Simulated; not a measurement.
# C_Si (−2) in a 54-atom cell of SiC (F-43m), part 2 of 2

How does the lattice of SiC (F-43m) respond to C_Si at charge −2, and which states lie at the filling edge? The model is a cell of 54 host atoms with 1 Si taken out and 1 C put in.

Plane-wave PAW DFT, r2SCAN; relaxation and single points of a defect supercell at fixed charge in a uniform background.

So far. Step 2 (Relaxation, r2SCAN): Among the atoms that came to bonding distance: C18–C35 1.70 Å (from 1.89); C30–C35 1.70 Å (from 1.89); C34–C35 1.70 Å (from 1.89).

**3. Single point on the relaxed structure**

Level of this step: plane-wave PAW DFT, r2SCAN; single point of a charged defect supercell on the structure relaxed with r2SCAN; PAW set soft_1.

This run also reports how far each state near the gap is spread.

File qm2.point/input.yaml:

```yaml
crystal:
  checkpoint: "../qm2.relax.run"
  host: checkpoint
total_charge: -2
basis:
  ecutwfc: 500
  xc_grid: 2
hamiltonian:
  xc: r2scan
  pseudopotentials: { kind: paw, paw: { folder: soft_1 } }
kpoints:
  mp_grid: { grid: [2, 2, 2], shift: [0.5, 0.5, 0.5] }
scf:
  occupations: { method: fixed }
  max_iter: 80
output:
  forces: true
  eigenvalues: true
  charged_corrections:
    epsilon: 7.06
    static_epsilon: 10.43
    defect_position: [0.333333, 0.666667, 0.666667]
  eigenstates: { localisation: true }
  populations: true
  band_densities: [{ bands: [v1, v1] }, { bands: [c1, c1] }]
  write_density: true
  write_potential: true
  volumetric_format: npy
checkpoint:
  read: "../qm2.relax.run"
  write: "../qm2.point.run"
  compress: false
  write_wavefunctions: false
  write_every: 100000
```

Launch:

```sh
$ dft run input.yaml --threads 4 --pin off --max-ram 7536MiB --backend cpu --events-out ev --progress --plain --runs-dir out
```

Numbers of over 12 decimals in the logs are rounded to 6 here.

Output:

```text
[...]
crystal.checkpoint: the structure is that of <dir>, a `relax` run, at its step 5: its result, under r2scan at a charge of -2 e; 54 atoms read, 0 with a starting moment; crystal.structure_sha256 for this input is
[...]
Crystal: 54 atoms, lattice volume = 558.142 Å³
Basis set: ecut = 500 eV, 14163 PW (Γ), exchange–correlation on 144×144×144 points (8 copies of the dense FFT grid, shifted against one another)
Bands: 163, of which v1, the nominal top of the filled ones, is band 109 counted from 1 (108 counted from 0)
Symmetry: 1 space group operations
[...]
k-points: 4 of 8 (time reversal used)
[...]
SCF iter   1: F=—  HF=-23651.273362 eV  |F-HF|=—  |Δ(HF+E_count)|=         —  Δρ=5.62e-7  dr2=1.59e-9  dr2_τ=1.07e-10  ethr=2.30e-12  ⟨swp⟩=3.0  Hψ=1531  notcnv=0
[...]
SCF iter   2: F=-23651.273362 eV  HF=-23651.273362 eV  |F-HF|=3.67e-10  |Δ(HF+E_count)|=  5.93e-10  Δρ=3.51e-7  dr2=6.19e-10  dr2_τ=1.24e-11  ethr=1.00e-12  ⟨swp⟩=7.0  Hψ=2762  notcnv=0
SCF 1 converged in 2 iterations: F = -23651.273362 eV  dr2 = 6.19e-10
[...]
SCF converged after 2 iterations
Free energy (F): -23651.273362 eV
[...]
Internal energy: -23651.273362 eV  (E = F + TS)
E sigma→0 (E₀):  -23651.273362 eV
Fermi energy:    11.944908 eV
[...]
--- Forces (eV/Å), atoms counted from 1 ---
  atom   1  Si    -0.00180989     0.00271458     0.00236699
  atom   2  C     -0.00148428    -0.00133419    -0.00072822
  [... 2 atoms left out ...]
  atom   5  Si    -0.00217952     0.00136145    -0.00011616
  [... 12 atoms left out ...]
  atom  18  C     -0.00349356     0.00198040     0.00993162
  [... 2 atoms left out ...]
  atom  21  Si    -0.00131210     0.00207095    -0.00138174
  [... 1 atom left out ...]
  atom  23  Si    -0.00153021     0.00511477    -0.00351600
  [... 6 atoms left out ...]
  atom  30  C     -0.00030380    -0.00305540    -0.00304239
  atom  31  Si    -0.00395643    -0.00526648     0.00371188
  [... 2 atoms left out ...]
  atom  34  C      0.01195047     0.00303883    -0.00681835
  atom  35  C     -0.00353778     0.01212729    -0.00134837
  atom  36  C      0.00367259    -0.00736164     0.00396499
  [... 16 atoms left out ...]
  atom  53  Si     0.00316231    -0.00400464    -0.00345748
  [... 1 atom left out ...]
  max |Σ_I F_I| component: 2.92e-3 eV/Å
--- Charged-cell corrections in eV (Makov–Payne, q = -2.000 e, ε = 7.060 of the electrons, 10.430 with the ions) ---
[...]
E_corr1          = +1.430985  (monopole, q²α_M/2εL)
  F Makov-Payne    = n/a  (the rows are of the electrons' constant alone; dft place-levels tells what screens the charge)
[...]
--- Band table (eV) ---
[...]
[... further k-points left out ...]
--- Löwdin populations: 54 sites ---
  site symbol       q [e]
     0     Si      2.9865
     1      C      4.9939
  [... 2 atoms left out ...]
     4     Si      3.0191
  [... 12 atoms left out ...]
    17      C      4.7168
  [... 2 atoms left out ...]
    20     Si      3.0190
  [... 1 atom left out ...]
    22     Si      3.0172
  [... 6 atoms left out ...]
    29      C      4.7167
    30     Si      3.0171
  [... 2 atoms left out ...]
    33      C      4.7169
    34      C      3.9244
    35      C      4.7199
  [... 16 atoms left out ...]
    52     Si      3.0171
  [... 1 atom left out ...]
  spilling = 0.010980 (of n_electrons = 218.000000)
--- Band densities, each state counted as filled ---
  window                                       electrons  max residual (eV)  cut levels
  bands: [v1, v1]                               2.000000             3.0e-9           0
  bands: [c1, c1]                               2.000000             1.8e-5           1
```

Wall time 24 s (4 threads of Intel Xeon Platinum 8259CL at 2.50GHz (Skylake/Cascade Lake), shared host); peak memory 2.4 GiB.

From eigenstates.tsv, first k-point; energies on the run's zero. The participation number counts the atoms that a state is spread over, of 54; bands count from 0.

```tsv
spin	band	energy (eV)	occupation	participation	largest share on	share
both	103	8.494	2.00	40.0	C30	0.04
both	104	8.597	2.00	39.7	C36	0.05
both	105	8.597	2.00	39.7	C36	0.05
both	106	9.139	2.00	40.2	C36	0.04
both	107	9.139	2.00	40.2	C36	0.04
both	108	11.945	2.00	49.2	C35	0.03
both	109	12.041	0.00	49.9	Si51	0.03
both	110	12.041	0.00	49.9	Si21	0.03
both	111	12.282	0.00	36.4	C35	0.08
both	112	12.811	0.00	50.9	Si51	0.03
both	113	12.811	0.00	50.9	Si21	0.03
```

Under r2SCAN at the first k-point of a 2×2×2 shifted mesh, the highest filled state is spread over 49 of 54 atoms, and the lowest empty one, 0.10 eV above it, is spread over 50 of 54 atoms.

Valence electrons by atom (Löwdin), nearest atoms first, with the excess over far atoms of the same element, which can also hold differences between inequivalent host sites (the log counts sites from 0):

```tsv
atom	distance from the centre (Å)	electrons	excess
C35	0.01	3.924	-1.063
C36	1.69	4.720	-0.268
C34	1.70	4.717	-0.271
C18	1.70	4.717	-0.271
C30	1.71	4.717	-0.271
Si23	3.04	3.017	0.027
Si53	3.04	3.017	0.027
Si21	3.04	3.019	0.029
```

Smooth density of the highest filled band in the ac plane at fractional y = 0.667, through the centre, with atoms of Si and C within 0.45 Å of it.

Ten steps, logarithmic in the rise over the least value, from '0' (0.10 × 1e-2 Å⁻³) to '9' (1.78 × 1e-2 Å⁻³), each cell a mean:
```
34777787625666777425666776
53677788743677777635677777
53577777752467777644567777
53567666554456776654566776
54566555445555676555555676
53565356644554466545544566
31455268875455334335654344
02455479987545664146666653
33666569998645787447777776
53677667887556788646787787
63577766553456778744777777
64467776544566777754677777
54456777655666777654566776
53444566645565577644555566
31344334312443335413555444
02455664204555554125566653
34666777625666777436777776
53677778744677777646777777
64567777753567777645677777
65567777764456676655677777
65566778765555666656677777
54455577765555566555666677
31344335554554434434554445
03566664213555653024555553
```
Columns run along a (9.2 Å), rows up along c (9.2 Å). Atoms in or near the plane, at fractional coordinates: Si at (0.00, 0.00), Si at (0.00, 0.33), Si at (0.00, 0.67), Si at (0.33, 0.00), Si at (0.33, 0.34), C at (0.33, 0.67), Si at (0.67, 0.00), Si at (0.66, 0.34), Si at (0.66, 0.67).

Smooth density of the lowest empty band in the ac plane at fractional y = 0.667, through the centre, with atoms of Si and C within 0.45 Å of it.

Ten steps, logarithmic in the rise over the least value, from '_' (0.04 × 1e-2 Å⁻³) to '@' (4.75 × 1e-2 Å⁻³), each cell a mean:
```
::--++++++++++==--::++**++++====--::::======++++++==
--::==++++++++++++--==******++++==--..--==++++++**++
==::--========++++==::==++****++++--__..--==++****++
======--------====++++--==++****++==....--==++++**++
====++++----======++****====++****==----======++****
====++++==--**####++++****==--++**++--==****====++**
--::==++==--**%%@@%%++++**++----====--++****++======
::==++**++--==##@@@@%%++==++++==::::--++******==--::
::==**##**++--++##@@@@##====++++==::::++****++++==--
----++####**++====##%%**==--==++++==::--++++++++++==
--::--++******++==--====----==++++==--::==++++++++==
==--::--++******++====------==++++====----====++++==
======----++**##**++++++==--==++++++============++++
====++++----++****++++++++==--==++++====++==--====++
----==++==::::====----======::::------========------
::--======----::::::============::::::========----::
::--==++========----++****++++++++--::==++++++====--
----==++++++++++==--==**********++==::==++++++++++==
==----==++++++++++++====++++++++++==::--++++++++++==
==========++++++******++====++++++==--==++++++++++++
==++++==--==++++********==--==++++==--++++++++++++++
====++++==--==++**++**++==::::======--==++++====++++
----======--::--====----::..__..----::--====--::----
..--========--::::::--==----::::....::------------::
```
Columns run along a (9.2 Å), rows up along c (9.2 Å). Atoms in or near the plane, at fractional coordinates: Si at (0.00, 0.00), Si at (0.00, 0.33), Si at (0.00, 0.67), Si at (0.33, 0.00), Si at (0.33, 0.34), C at (0.33, 0.67), Si at (0.67, 0.00), Si at (0.66, 0.34), Si at (0.66, 0.67).

Electrostatic potential energy in the ac plane at fractional y = 0.667, through the centre, with atoms of Si and C within 0.45 Å of it. With pseudopotentials it is smooth inside the atoms' cores, unlike the true potential.

Ten even steps from '0' (-27 eV) to '9' (11 eV), each cell a mean:
```
42179972240489961320699840
10279997200489996201699984
76689999866789999866899998
98889999988899999988899999
98657999985589888986589888
58634887785358743577568743
13766861037668610137788611
61489971003899722623899713
41179995001799951321699841
10279999634899985212699985
76689999988899999766899999
98789999986689999987899999
98668988885358888886589888
67657852367558732477568633
14778730115888611126778501
61589841641699722623899614
41279972230489961321699841
11379997411589986212699984
76789999876799999877899999
98889999998899999988899999
98568988997579988986589888
67657853477558743577568743
14778730116878710127778610
61489841631799822722899613
```
Columns run along a (9.2 Å; values clipped at the 3rd and 97th percentile), rows up along c (9.2 Å). Atoms in or near the plane, at fractional coordinates: Si at (0.00, 0.00), Si at (0.00, 0.33), Si at (0.00, 0.67), Si at (0.33, 0.00), Si at (0.33, 0.34), C at (0.33, 0.67), Si at (0.67, 0.00), Si at (0.66, 0.34), Si at (0.66, 0.67).

From the caveats of place-levels on the r2SCAN run of this state at a 2×2×2 shifted mesh, each cut to its opening words:

- charge −2: it parts from the run at its places by a charge that spreads by about 3.6 Å along one vector (1.3 Å or more is wide), by its potential at epsilon 7.06, taken [...]
- charge −2: a band-filling correction moves a carrier to the host's band edge, which changes its energy by -1.943 eV
- charge −2: its alignment with the host at atomic sites is doubtful: the mean over the far sites moves by -0.2230 eV from their farther parts to their nearer, more than [...]

**4. Summary of results**

| Property | Result |
| --- | --- |
| charge | −2 |
| total moment | none, the run has no spin polarisation |
| energy gained in the first finished relaxation of this state as set up | 2.45 eV, from the randomly displaced start |
| largest displacement from the ideal sites | 0.19 Å |
| neighbours of C35 | C 1.70, C 1.70, C 1.70, C 1.70, Si 3.04, Si 3.04, Si 3.04, Si 3.04, Si 3.04, Si 3.04, Si 3.04, Si 3.04, Si 3.04, Si 3.05 Å |
| move of C35 off its site | 0.00 Å |
| highest filled state at the first k-point | spread over 49 of 54 atoms |
| lowest empty state at the first k-point | 0.10 eV above it, spread over 50 of 54 atoms |

At charge −2 the cell relaxes by 2.45 eV from its start (a figure that depends in part on that start) in its first finished relaxation; after the last one (r2SCAN) atoms stand up to 0.19 Å from the ideal sites; at the first k-point the highest filled state is spread over 49 of 54 atoms and the lowest empty one lies 0.10 eV above it. place-levels (r2SCAN) holds charge −2 at 0 μB (lowest) and 2 μB (0.78 eV over the lowest), and puts (−1/−2) at 1.74 eV (with band filling) (no change of the lowest state) above the valence top, with a gap of 1.71 eV. The energy fell by 2.450 eV from the randomly displaced start; against the sites as typed, C30 ends farthest off, by 0.19 Å, once the mean shift is taken out. Against a neutral run at the same places, place-levels reads the difference in charge as wide (3.64 Å where it is widest against the cell, wide from 1.31 Å); the carrier so read can be that of either run. Under r2SCAN at a 2×2×2 shifted mesh, the place-levels run that reads this state adds a band-filling term of -1.94 eV, which it does where it finds carriers beyond a band edge of the host. What this leaves open: r2SCAN makes the gap too small and tends to spread out bound carriers.

[Logs are printed without paths, hosts, clocks, repeated set-up lines and the standing remarks that a program may print on its own settings, such as how far it seeks lower states.]

[Hosts, paths, dates, database ids (printed as entryN), source tags and the programs' standing remarks are cut or masked in the printed files.]

[A defect's name tells the site on which it was built; relaxed atoms can leave that site.]

[For some hosts the program warned that the k-mesh of the response run may be too coarse for force constants and the static dielectric constant; such warnings are not shown here.]
